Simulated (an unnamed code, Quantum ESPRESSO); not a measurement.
# Polarisability and absorbance of two-dimensional MoS2, part 4 of 4

A sheet has no bulk dielectric constant, so the results for MoS2 are given per area. The cell is first relaxed with the unnamed code.

Quantum ESPRESSO 7.5; DFT, PBE, plane waves with norm-conserving potentials (PseudoDojo), scalar-relativistic, independent-particle optical response without local fields and without the non-local commutator.

So far. Step 3 (Ground state): There is a gap, 1.84 eV on this mesh (points off the mesh can give less), so no carriers' term is needed.

## 6. Dielectric function

With the density converged, the vertical transitions are summed over the zone.

This step: DFT, PBE, plane waves with norm-conserving potentials (PseudoDojo), scalar-relativistic, independent-particle optical response without local fields and without the non-local commutator (Quantum ESPRESSO 7.5).

Input file epsilon.in:

```
&inputpp
  prefix = 'x'
  outdir = './tmp'
  calculation = 'eps'
/
&energy_grid
  smeartype = 'gauss'
  intersmear = 0.4
  wmin = 0.0
  wmax = 15
  nw = 500
/
```

Started as:

```bash
$ mpirun -n 4 epsilon.x -nk 4 -in epsilon.in
```

Log:

```text
[banner, memory and clock lines left out]

     Broadcasting variables...

     IMPORTANT: XC functional enforced from input :
     Exchange-correlation= PBE
                           (   1   4   3   4   0   0   0)
     Any further DFT definition will be discarded

     G-vector sticks info

     Fermi energy [eV] is: -0.73469
     The system is a dielectric...
     metallic system: redefining wmin =     0.000000

     Performing eps calculation...

     xx,yy,zz plasmon frequences [eV] are:    11.567492710   11.567492709   11.876438394
```

This step gave:

- static polarisability along x: 8.263 Å
- strongest absorbance peak: 2.849 eV
- peak absorbance: 21.18 %

Some rows of epsi_x.dat:

```text
# energy grid [eV]     epsi_x  epsi_y  epsi_z
#
    0.120240481    0.025816140    0.025816140    0.003909015
    0.841683367    0.229650049    0.229650049    0.029096365
    1.563126253    1.236855684    1.236855684    0.064225542
    2.284569138    4.041688797    4.041688797    0.136960766
    3.006012024    8.209603075    8.209603076    0.553654276
    3.727454910    5.523427503    5.523427503    1.363796741
    4.448897796    5.051290556    5.051290556    2.521634322
    5.170340681    4.131309666    4.131309666    6.300774333
    5.891783567    3.285014828    3.285014828    4.836944542
    6.613226453    2.129125949    2.129125949    2.390024935
    7.334669339    1.578632264    1.578632264    2.201143238
    8.056112224    0.939737186    0.939737186    3.043528450
    8.777555110    0.988732889    0.988732889    1.934303628
    9.498997996    1.333355656    1.333355656    2.882643004
   10.220440882    1.984931114    1.984931114    2.565625566
   10.941883768    2.043976397    2.043976397    1.666508159
   11.663326653    1.452335763    1.452335763    1.751132881
   12.384769539    1.293703104    1.293703104    1.490596510
   13.106212425    1.084213381    1.084213381    1.252422981
   13.827655311    1.009943035    1.009943035    0.941377952
   14.549098196    0.785141307    0.785141307    0.736273496
```

Values under the direct gap are tails of Lorentzian lines. Table of absorbance of the free sheet, E ∥ x or y by photon energy; read off at these points:

```
photon energy (eV)  absorbance of the free sheet, E ∥ x or y (%)
              0.00                                             0
              0.50                                        0.0560
              1.00                                         0.297
              1.50                                          1.43
              2.00                                          5.44
              2.50                                          13.2
              2.86                                          21.2
              3.00                                          19.2
              3.50                                          16.5
              4.00                                          16.1
              4.33                                          18.4
              4.50                                          17.2
              5.00                                          16.4
              5.50                                          14.7
              6.00                                          15.6
              6.50                                          12.8
              7.00                                          10.8
              7.50                                          9.84
              8.00                                          7.05
              8.50                                          6.57
              9.00                                          9.36
              9.50                                          10.9
             10.00                                          12.7
             10.50                                          17.2
             10.73                                          18.6
             11.00                                          17.2
             11.50                                          15.0
             12.00                                          15.4
             12.50                                          13.3
             13.00                                          12.0
             13.50                                          12.3
             14.00                                          11.1
             14.50                                          10.0
             15.00                                          10.0
```

Values under the direct gap are tails of Lorentzian lines. Table of Im polarisability per area, E ∥ x or y by photon energy; read off at these points:

```
photon energy (eV)  Im polarisability per area, E ∥ x or y (Å)
              0.00                                           0
              0.50                                       0.176
              1.00                                       0.467
              1.50                                        1.52
              2.00                                        4.54
              2.50                                        9.72
              2.83                                        15.2
              3.00                                        12.6
              3.50                                        8.95
              4.00                                        7.62
              4.50                                        7.32
              5.00                                        6.21
              5.50                                        4.94
              6.00                                        4.88
              6.50                                        3.58
              7.00                                        2.72
              7.50                                        2.29
              8.00                                        1.49
              8.50                                        1.30
              9.00                                        1.81
              9.50                                        2.02
             10.00                                        2.30
             10.50                                        3.15
             10.73                                        3.38
             11.00                                        2.99
             11.50                                        2.44
             12.00                                        2.41
             12.50                                        1.95
             13.00                                        1.66
             13.50                                        1.65
             14.00                                        1.41
             14.50                                        1.22
             15.00                                        1.18
```

Table of Re polarisability per area, E ∥ x or y by photon energy:

```
photon energy (eV)  Re polarisability per area, E ∥ x or y (Å)
               0.0                                        8.26
               0.5                                        8.47
               1.0                                        9.19
               1.5                                        10.9
               2.0                                        11.4
               2.5                                        13.1
               3.0                                        1.79
               3.5                                        2.09
               4.0                                       0.911
               4.5                                      -0.610
               5.0                                      -0.790
               5.5                                       -1.13
               6.0                                       -1.62
               6.5                                       -2.40
               7.0                                       -1.89
               7.5                                       -1.53
               8.0                                       -1.25
               8.5                                      -0.339
               9.0                                       0.122
               9.5                                       0.189
              10.0                                       0.535
              10.5                                     -0.0693
              11.0                                       -1.13
              11.5                                       -1.29
              12.0                                       -1.23
              12.5                                       -1.40
              13.0                                       -1.37
              13.5                                       -1.34
              14.0                                       -1.49
              14.5                                       -1.43
              15.0                                       -1.36
```

## 7. Outcome

* static polarisability along x: 8.26 Å
* strongest absorbance peak: 2.85 eV
* peak absorbance: 21.2 %

In words: At this level (PBE, independent particles) the MoS2 sheet has a static in-plane polarisability of 8.26 Å and absorbs 7.5 % of green light at normal incidence. In the base run the highest peak of the absorbance is 21.2 % of normally incident light, at 2.85 eV (E ∥ x, up to 15 eV). Excitons and phonon-assisted transitions are missing, and so are local fields; PBE gaps are as a rule too small, which pulls the onset down and the polarisability up. epsilon.x leaves out the commutator of the non-local potential, so its intensities are off, as a rule too high. The sum runs over mesh points, so small or evenly spaced maxima can still be ripples of the mesh. In the base run the cell is 19.1 Å high, and the in-plane polarisability is (ε − 1) times that height over 4π; a run in another cell uses its own height. The mesh misses the corner K of the hexagonal zone, so gaps read from it can be too wide where band edges lie there.

[Machine, clock, banner and «Message from routine» lines are left out of the logs.]

[Logs are printed without paths, hosts, clocks, repeated set-up lines and the standing remarks that a program may print on its own settings, such as how far it seeks lower states.]

[Hosts, paths, dates, database ids (printed as entryN), source tags and the programs' standing remarks are cut or masked in the printed files.]
